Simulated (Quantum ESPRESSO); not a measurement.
# Simulated XPS, UPS and emission spectra of HgS, part 15 of 15

What would valence photoemission of HgS look like, and what sets its shape?

Quantum ESPRESSO 7.5; DFT, PBE, plane waves, ultrasoft GBRV pseudopotentials, scalar-relativistic (the session's first sound run).

So far. Step 10 (With LDA: self-consistent run): At this level the gap is 1.30 eV on the k-mesh of the self-consistent run, which can miss the band edges. Step 13 (With LDA: bands): At this level the gap is 1.30 eV on the path.

### Step 17. Projected DOS and spectra

This step: DFT, PBE, plane waves, ultrasoft GBRV pseudopotentials, scalar-relativistic; changed: K_POINTS = [1, 1, 1] (Quantum ESPRESSO 7.5).

projwfc.x splits the states by atom and shell, which the spectra need, since each shell has its own cross section.

The input, projwfc.in:

```
&projwfc
  prefix = 'pes'
  outdir = './tmp'
  filpdos = 'pes'
  ngauss = 0
  degauss = 0.00735
  DeltaE = 0.05
  Emin = -21.52
  Emax = 20.48
/
```

The run is started by

```console
OMP_NUM_THREADS=1 mpirun -n 4 projwfc.x -nk 4 -in projwfc.in > projwfc.out
```

Output:

```text
[banner, memory and clock lines left out]
Program PROJWFC v.7.5 starts

          URL

     ./tmp/pes.save/

     IMPORTANT: XC functional enforced from input :
     Exchange-correlation= PBE
                           (   1   4   3   4   0   0   0)
     Any further DFT definition will be discarded
     Please, verify this is what you really want

     G-vector sticks info

     Gaussian broadening (read from input): ngauss,degauss=   0    0.007350

     Calling projwave ....

  Problem Sizes
  natomwfc =           39
  nbnd     =           43
  nkstot   =           69
  npwx     =         4122
  nkb      =          108

     Atomic states used for projection
     (read from pseudopotential files):

     state #   1: atom   1 (Hg ), wfc  1 (l=2 m= 1)
     state #   2: atom   1 (Hg ), wfc  1 (l=2 m= 2)
     state #   3: atom   1 (Hg ), wfc  1 (l=2 m= 3)
     state #   4: atom   1 (Hg ), wfc  1 (l=2 m= 4)
     state #   5: atom   1 (Hg ), wfc  1 (l=2 m= 5)
     state #   6: atom   1 (Hg ), wfc  2 (l=0 m= 1)
     state #   7: atom   1 (Hg ), wfc  3 (l=1 m= 1)
     state #   8: atom   1 (Hg ), wfc  3 (l=1 m= 2)
     state #   9: atom   1 (Hg ), wfc  3 (l=1 m= 3)
     state #  10: atom   2 (Hg ), wfc  1 (l=2 m= 1)
     state #  11: atom   2 (Hg ), wfc  1 (l=2 m= 2)
     state #  12: atom   2 (Hg ), wfc  1 (l=2 m= 3)
     state #  13: atom   2 (Hg ), wfc  1 (l=2 m= 4)
     state #  14: atom   2 (Hg ), wfc  1 (l=2 m= 5)
     state #  15: atom   2 (Hg ), wfc  2 (l=0 m= 1)
     state #  16: atom   2 (Hg ), wfc  3 (l=1 m= 1)
[...]
state #  20: atom   3 (Hg ), wfc  1 (l=2 m= 2)
     state #  21: atom   3 (Hg ), wfc  1 (l=2 m= 3)
     state #  22: atom   3 (Hg ), wfc  1 (l=2 m= 4)
     state #  23: atom   3 (Hg ), wfc  1 (l=2 m= 5)
     state #  24: atom   3 (Hg ), wfc  2 (l=0 m= 1)
     state #  25: atom   3 (Hg ), wfc  3 (l=1 m= 1)
     state #  26: atom   3 (Hg ), wfc  3 (l=1 m= 2)
     state #  27: atom   3 (Hg ), wfc  3 (l=1 m= 3)
     state #  28: atom   4 (S  ), wfc  1 (l=0 m= 1)
     state #  29: atom   4 (S  ), wfc  2 (l=1 m= 1)
     state #  30: atom   4 (S  ), wfc  2 (l=1 m= 2)
     state #  31: atom   4 (S  ), wfc  2 (l=1 m= 3)
     state #  32: atom   5 (S  ), wfc  1 (l=0 m= 1)
     state #  33: atom   5 (S  ), wfc  2 (l=1 m= 1)
     state #  34: atom   5 (S  ), wfc  2 (l=1 m= 2)
     state #  35: atom   5 (S  ), wfc  2 (l=1 m= 3)
     state #  36: atom   6 (S  ), wfc  1 (l=0 m= 1)
     state #  37: atom   6 (S  ), wfc  2 (l=1 m= 1)
     state #  38: atom   6 (S  ), wfc  2 (l=1 m= 2)
     state #  39: atom   6 (S  ), wfc  2 (l=1 m= 3)

 k =   0.0000000000  0.0000000000  0.0000000000
==== e(   1) =    -5.47023 eV ====
     psi = 0.197*[#  28]+0.197*[#  32]+0.197*[#  36]+0.096*[#   6]+0.096*[#  15]
          +0.096*[#  24]+0.023*[#  21]+0.017*[#   2]+0.017*[#  11]+0.009*[#  22]
          +0.007*[#   5]+0.007*[#  14]+0.006*[#   3]+0.006*[#  12]+0.003*[#  38]
          +0.002*[#   4]+0.002*[#  13]+0.002*[#  31]+0.002*[#  35]
    |psi|^2 = 0.990
==== e(   2) =    -4.39097 eV ====
     psi = 0.202*[#  28]+0.202*[#  32]+0.202*[#  36]+0.081*[#   7]+0.081*[#  16]
          +0.081*[#  25]+0.020*[#   6]+0.020*[#  15]+0.020*[#  24]+0.013*[#  21]
          +0.010*[#   2]+0.010*[#  11]+0.006*[#  22]+0.005*[#   5]+0.005*[#  14]
          +0.003*[#   3]+0.003*[#  12]+0.003*[#  27]+0.003*[#  29]+0.003*[#  33]
          +0.003*[#  37]+0.002*[#  38]+0.002*[#   4]+0.002*[#  13]+0.002*[#   8]
          +0.002*[#  17]+0.002*[#  31]+0.002*[#  35]+0.001*[#  23]
    |psi|^2 = 0.994
==== e(   3) =    -4.39097 eV ====
     psi = 0.202*[#  28]+0.202*[#  32]+0.202*[#  36]+0.081*[#   7]+0.081*[#  16]
          +0.081*[#  25]+0.020*[#   6]+0.020*[#  15]+0.020*[#  24]+0.013*[#  21]
          +0.010*[#   2]+0.010*[#  11]+0.006*[#  22]+0.005*[#   5]+0.005*[#  14]
          +0.003*[#   3]+0.003*[#  12]+0.003*[#  27]+0.003*[#  29]+0.003*[#  33]
          +0.003*[#  37]+0.002*[#  38]+0.002*[#   4]+0.002*[#  13]+0.002*[#   8]
          +0.002*[#  17]+0.002*[#  31]+0.002*[#  35]+0.001*[#  23]
    |psi|^2 = 0.994
==== e(   4) =    -0.18550 eV ====
     psi = 0.164*[#  21]+0.123*[#   2]+0.123*[#  11]+0.090*[#  22]+0.068*[#   5]
          +0.068*[#  14]+0.041*[#   3]+0.041*[#  12]+0.029*[#  29]+0.029*[#  33]
          +0.029*[#  37]+0.023*[#   4]+0.023*[#  13]+0.018*[#  28]+0.018*[#  32]
          +0.018*[#  36]+0.011*[#  39]+0.009*[#  30]+0.009*[#  34]+0.009*[#   7]
          +0.009*[#  16]+0.009*[#  25]+0.005*[#  31]+0.005*[#  35]+0.005*[#   1]
          +0.005*[#  10]+0.005*[#  19]+0.003*[#  38]+0.002*[#   6]+0.002*[#  15]
          +0.002*[#  24]+0.001*[#  27]
    |psi|^2 = 0.996
==== e(   5) =    -0.18550 eV ====
     psi = 0.164*[#  21]+0.123*[#   2]+0.123*[#  11]+0.090*[#  22]+0.068*[#   5]
          +0.068*[#  14]+0.041*[#   3]+0.041*[#  12]+0.029*[#  29]+0.029*[#  33]
[...]
+0.002*[#  24]+0.001*[#  27]
    |psi|^2 = 0.996
==== e(   6) =     0.09458 eV ====
     psi = 0.163*[#   1]+0.163*[#  10]+0.163*[#  19]+0.065*[#  23]+0.053*[#   4]
[...]
|psi|^2 = 0.998
==== e(   7) =     0.09458 eV ====
     psi = 0.163*[#   1]+0.163*[#  10]+0.163*[#  19]+0.065*[#  23]+0.053*[#   4]
[...]
|psi|^2 = 0.998
==== e(   8) =     0.15630 eV ====
     psi = 0.160*[#  21]+0.120*[#   2]+0.120*[#  11]+0.106*[#   1]+0.106*[#  10]
[...]
+0.006*[#  30]+0.006*[#  34]+0.002*[#   4]+0.002*[#  13]
    |psi|^2 = 0.998
==== e(   9) =     0.35259 eV ====
     psi = 0.302*[#  23]+0.227*[#   4]+0.227*[#  13]+0.076*[#   5]+0.076*[#  14]
[...]
|psi|^2 = 0.999
==== e(  10) =     0.42132 eV ====
     psi = 0.161*[#  22]+0.137*[#   1]+0.137*[#  10]+0.137*[#  19]+0.120*[#   5]
[...]
+0.005*[#  12]+0.002*[#  28]+0.002*[#  32]+0.002*[#  36]
    |psi|^2 = 0.998
==== e(  11) =     0.51783 eV ====
     psi = 0.159*[#  23]+0.119*[#   4]+0.119*[#  13]+0.108*[#   1]+0.108*[#  10]
[...]
+0.001*[#  33]+0.001*[#  37]
    |psi|^2 = 0.998
==== e(  12) =     0.51783 eV ====
     psi = 0.159*[#  23]+0.119*[#   4]+0.119*[#  13]+0.108*[#   1]+0.108*[#  10]
[...]
+0.001*[#  33]+0.001*[#  37]
    |psi|^2 = 0.998
==== e(  13) =     0.68831 eV ====
     psi = 0.116*[#  22]+0.104*[#   5]+0.104*[#  14]+0.078*[#   4]+0.078*[#  13]
[...]
|psi|^2 = 1.000
==== e(  14) =     0.68831 eV ====
     psi = 0.116*[#  22]+0.104*[#   5]+0.104*[#  14]+0.078*[#   4]+0.078*[#  13]
[...]
|psi|^2 = 1.000
==== e(  15) =     0.78268 eV ====
     psi = 0.163*[#  20]+0.132*[#   3]+0.132*[#  12]+0.088*[#  22]+0.074*[#   5]
[...]
+0.001*[#  16]+0.001*[#  25]+0.001*[#   8]+0.001*[#  17]
[...]
+0.001*[#   4]+0.001*[#  13]
[...]
+0.001*[#   4]+0.001*[#  12]+0.001*[#  13]
[...]
+0.001*[#   4]+0.001*[#  12]+0.001*[#  13]
[...]
+0.002*[#  35]
[...]
+0.001*[#  35]
[...]
+0.003*[#  39]
[...]
+0.003*[#  39]
[...]
+0.002*[#  33]+0.002*[#  37]
[...]
+0.002*[#  33]+0.002*[#  37]
[...]
psi = 0.004*[#  26]+0.003*[#   9]+0.003*[#  18]
[...]
+0.007*[#  37]
[...]
k =   0.0000000000  0.0000000000  0.1091248947
[...]
+0.002*[#  31]+0.002*[#  35]
[...]
+0.001*[#  27]+0.001*[#   8]+0.001*[#  17]
[...]
+0.001*[#  37]
[...]
+0.007*[#  36]+0.004*[#   7]+0.004*[#  16]+0.004*[#  25]
[...]
+0.002*[#  29]+0.002*[#  33]+0.002*[#  37]
[...]
+0.002*[#  31]+0.002*[#  35]
[...]
+0.001*[#   5]+0.001*[#  14]
[...]
+0.001*[#  21]
[...]
+0.001*[#  10]+0.001*[#  16]+0.001*[#  19]+0.001*[#  25]
[...]
+0.001*[#   7]+0.002*[#  11]+0.001*[#  16]+0.001*[#  25]
[...]
+0.002*[#  23]+0.002*[#   4]+0.002*[#  13]
[...]
+0.002*[#   9]+0.002*[#  18]+0.001*[#   4]+0.001*[#  13]
[...]
+0.002*[#  30]+0.002*[#  34]
[...]
+0.002*[#  13]+0.002*[#   9]+0.002*[#  18]
[...]
+0.002*[#  14]+0.002*[#  38]
[...]
+0.001*[#  26]+0.001*[#  30]+0.001*[#  34]
[...]
+0.001*[#  32]+0.001*[#  36]
[...]
+0.001*[#  25]
[...]
+0.003*[#  38]+0.001*[#  29]+0.001*[#  33]+0.001*[#  37]
[...]
+0.001*[#  39]+0.001*[#  29]+0.001*[#  33]+0.001*[#  37]
[...]
+0.001*[#  17]
[...]
psi = 0.002*[#   7]+0.002*[#  16]+0.002*[#  25]
[...]
k =   0.0000000000  0.0000000000 -0.2182497894
[...]
+0.001*[#  31]+0.001*[#  35]
[...]
+0.008*[#  30]+0.008*[#  34]+0.003*[#  31]+0.003*[#  35]
[...]
+0.002*[#  31]+0.002*[#  35]
[...]
+0.004*[#  15]+0.004*[#  24]+0.001*[#  38]
[...]
+0.004*[#  15]+0.004*[#  24]+0.001*[#  38]
[...]
+0.001*[#  25]
[...]
+0.034*[#  19]+0.020*[#   3]+0.020*[#  12]
[...]
+0.008*[#   3]+0.008*[#  12]+0.006*[#   4]+0.006*[#  13]
[...]
+0.002*[#  14]
[...]
+0.001*[#  11]
[...]
+0.001*[#  11]
[...]
+0.001*[#  28]+0.001*[#  32]+0.001*[#  36]
[...]
+0.001*[#  28]+0.001*[#  32]+0.001*[#  36]
[...]
+0.004*[#  15]+0.004*[#  24]+0.002*[#   3]+0.002*[#  12]
[...]
+0.003*[#  12]+0.002*[#   4]+0.002*[#  13]
[...]
+0.012*[#  18]
[...]
k =   0.0000000000  0.0962250449  0.0000000000
[...]
k =   0.0000000000  0.0962250449  0.1091248947
[...]
+0.001*[#   3]+0.001*[#  12]
[...]
+0.001*[#   4]+0.001*[#  13]
[...]
+0.002*[#   2]+0.002*[#  11]
[...]
+0.002*[#   5]+0.002*[#  14]
[...]
+0.002*[#  36]
[...]
+0.002*[#  36]
[...]
+0.002*[#  29]+0.002*[#  33]+0.002*[#  37]
[...]
+0.002*[#  18]
[...]
k =   0.0000000000  0.0962250449 -0.2182497894
[...]
+0.002*[#  37]
[...]
+0.002*[#  26]
[...]
+0.001*[#  26]+0.001*[#   9]+0.001*[#  18]
[...]
+0.001*[#  27]+0.001*[#   8]+0.001*[#  17]
[...]
==== e(   8) =     0.32260 eV 
[... cut ...]
4*[#  31]
[...]
+0.001*[#   2]+0.001*[#  11]
[...]
+0.001*[#  35]+0.001*[#  38]+0.001*[#  39]
[...]
k =  -0.0833333333  0.5292377467 -0.1091248947
[...]
+0.001*[#   7]+0.001*[#  16]+0.001*[#  25]
[...]
+0.002*[#  27]
[...]
+0.001*[#   6]+0.001*[#  15]+0.001*[#  24]
[...]
+0.001*[#   9]+0.001*[#  18]
[...]
+0.001*[#  31]+0.001*[#  35]
[...]
+0.001*[#  28]+0.001*[#  32]+0.001*[#  36]
[...]
+0.003*[#  39]+0.002*[#   7]+0.002*[#  16]+0.002*[#  25]
[...]
+0.002*[#  22]+0.002*[#   4]+0.002*[#  13]+0.002*[#  23]
[...]
+0.002*[#  27]+0.001*[#   1]+0.001*[#  10]+0.001*[#  19]
[...]
+0.001*[#   1]+0.001*[#  10]+0.001*[#  19]
    |psi|^2 = 0.994
==== e(  22) =     4.58892 eV ====
     psi = 0.143*[#  29]+0.143*[#  33]+0.143*[#  37]+0.037*[#  39]+0.037*[#   6]
[...]
+0.001*[#  23]
    |psi|^2 = 0.993
==== e(  23) =     5.35973 eV ====
     psi = 0.094*[#  38]+0.087*[#  31]+0.087*[#  35]+0.074*[#  30]+0.074*[#  34]
[...]
+0.001*[#   1]+0.001*[#  10]+0.001*[#  19]+0.001*[#  20]
    |psi|^2 = 0.995
==== e(  24) =     5.91044 eV ====
     psi = 0.121*[#  38]+0.104*[#  31]+0.104*[#  35]+0.075*[#  29]+0.075*[#  33]
[...]
+0.002*[#  14]+0.002*[#   4]+0.002*[#  13]+0.002*[#  23]
    |psi|^2 = 0.992
==== e(  25) =     6.12552 eV ====
     psi = 0.113*[#  38]+0.099*[#  31]+0.099*[#  35]+0.072*[#  30]+0.072*[#  34]
[...]
+0.002*[#  10]+0.002*[#  14]+0.002*[#  19]+0.002*[#  22]
    |psi|^2 = 0.990
==== e(  26) =     6.93481 eV ====
     psi = 0.136*[#  39]+0.111*[#  30]+0.111*[#  34]+0.094*[#  29]+0.094*[#  33]
[...]
+0.002*[#  13]+0.002*[#  14]+0.002*[#  22]+0.002*[#  23]
    |psi|^2 = 0.994
==== e(  27) =     7.12785 eV ====
     psi = 0.169*[#  39]+0.136*[#  30]+0.136*[#  34]+0.069*[#  31]+0.069*[#  35]
[...]
+0.004*[#   4]+0.004*[#  13]+0.004*[#  20]+0.003*[#   1]+0.003*[#  10]
          +0.003*[#  19]+0.002*[#   5]+0.002*[#  14]+0.002*[#  22]
    |psi|^2 = 0.992
==== e(  28) =     9.84165 eV ====
     psi = 0.086*[#  29]+0.086*[#  33]+0.086*[#  37]+0.074*[#   6]+0.074*[#  15]
          +0.074*[#  24]+0.051*[#  26]+0.041*[#   9]+0.041*[#  18]+0.031*[#  38]
          +0.028*[#  31]+0.028*[#  35]+0.024*[#  30]+0.024*[#  34]+0.021*[#  39]
          +0.021*[#  28]+0.021*[#  32]+0.021*[#  36]+0.020*[#   8]+0.020*[#  17]
          +0.010*[#  27]+0.009*[#  21]+0.007*[#   2]+0.007*[#  11]+0.005*[#   7]
          +0.005*[#  16]+0.005*[#  25]+0.003*[#  22]+0.003*[#   3]+0.003*[#  12]
          +0.002*[#   5]+0.002*[#  14]
    |psi|^2 = 0.938
==== e(  29) =    10.13687 eV ====
     psi = 0.091*[#   6]+0.091*[#  15]+0.091*[#  24]+0.036*[#  29]+0.036*[#  33]
          +0.036*[#  37]+0.034*[#  26]+0.034*[#  38]+0.033*[#   9]+0.033*[#  18]
          +0.033*[#  31]+0.033*[#  35]+0.032*[#   8]+0.032*[#  17]+0.032*[#  30]
          +0.032*[#  34]+0.032*[#  27]+0.032*[#  39]+0.031*[#
```

Wall time 2 s (4 MPI ranks of Arm Neoverse V2, shared host); 8.3 s of CPU time.

The run finished. A setting was moved off its sound value on purpose, so it serves as a test and not as the result.

The fault put into the input: one k-point for a small cell (K_POINTS = [1, 1, 1]).

Side by side:

| quantity | this run | sound run | difference |
| --- | --- | --- | --- |
| gap from the DOS mesh (eV) | 1.104 | 1.425 | -0.321 |
| share of occupied states in no projected shell (of the occupied states in the window) | 0.0032 | 0.0031 | 1.0e-4 |

The two runs differ clearly in the gap from the DOS mesh: 1.10 eV against 1.43 eV.

### Step 18. Summary of results

- least gap on the mesh and the path: 1.43 eV
- strongest listed peak within 13 eV of the zero, at 1486.7 eV: 6.0 eV binding, mostly Hg 5d
- strongest listed peak within 13 eV of the zero, at 21.2 eV: 6.0 eV binding, mostly Hg 5d
- Hg 5d centre of the filled part: -6.18 eV (9.9 states an atom)
- PBE: gap 1.43 eV, highest Al Kα peak within 13 eV at 6.0 eV (Hg 5d)
- spin–orbit: gap 1.39 eV, highest Al Kα peak within 13 eV at 5.6 eV (Hg 5d)
- LDA: gap 1.30 eV, highest Al Kα peak within 13 eV at 6.1 eV (Hg 5d)

**Reading.** HgS is an insulator or semiconductor at the base level (gap 1.43 eV), and its valence spectrum changes with photon energy as the shells' cross sections do. At 21.2 eV the valence spectrum has its highest listed peaks within 10.7 eV at 0.7 eV (S 3p), 1.7 eV (S 3p), 4.1 eV (S 3p) and 6.0 eV (Hg 5d). At 1486.7 eV the valence spectrum has its highest listed peak within 13 eV at 6.0 eV (Hg 5d). The shell named is the one with most of the intensity, cross sections included, not always the one with most states there. With spin-orbit coupling on, the gap moves from 1.43 to 1.39 eV. With LDA, the gap moves from 1.43 to 1.30 eV. With LDA, the gap on the path moves from 1.42 to 1.30 eV. At 21.2 eV the area is led by Hg 5d (52 %), at 8047.8 eV by Hg 5d (88 %). These are Kohn–Sham levels; self-energy shifts and satellites are missing. Semilocal functionals underbind filled localised shells, so the Hg 5d peak should lie deeper in a measurement, and spin–orbit coupling splits d and f lines of heavy atoms. Each run has its own recipe for the spectra (widths, photon energies, in some runs the light), so peak heights and places can differ between runs for that reason too. Semilocal Kohn–Sham gaps are too small as a rule.

[Logs are printed without paths, hosts, clocks, repeated set-up lines and the standing remarks that a program may print on its own settings, such as how far it seeks lower states.]

[Hosts, paths, dates, database ids (printed as entryN), source tags and the programs' standing remarks are cut or masked in the printed files.]

[Maps of the electrostatic potential energy from the unnamed code leave out the sawtooth potential of an applied field or a dipole correction, so their vacuum need not be flat; work functions include it.]

[Peak lists hold at most the 14 tallest peaks of each spectrum; further lines can be left out.]
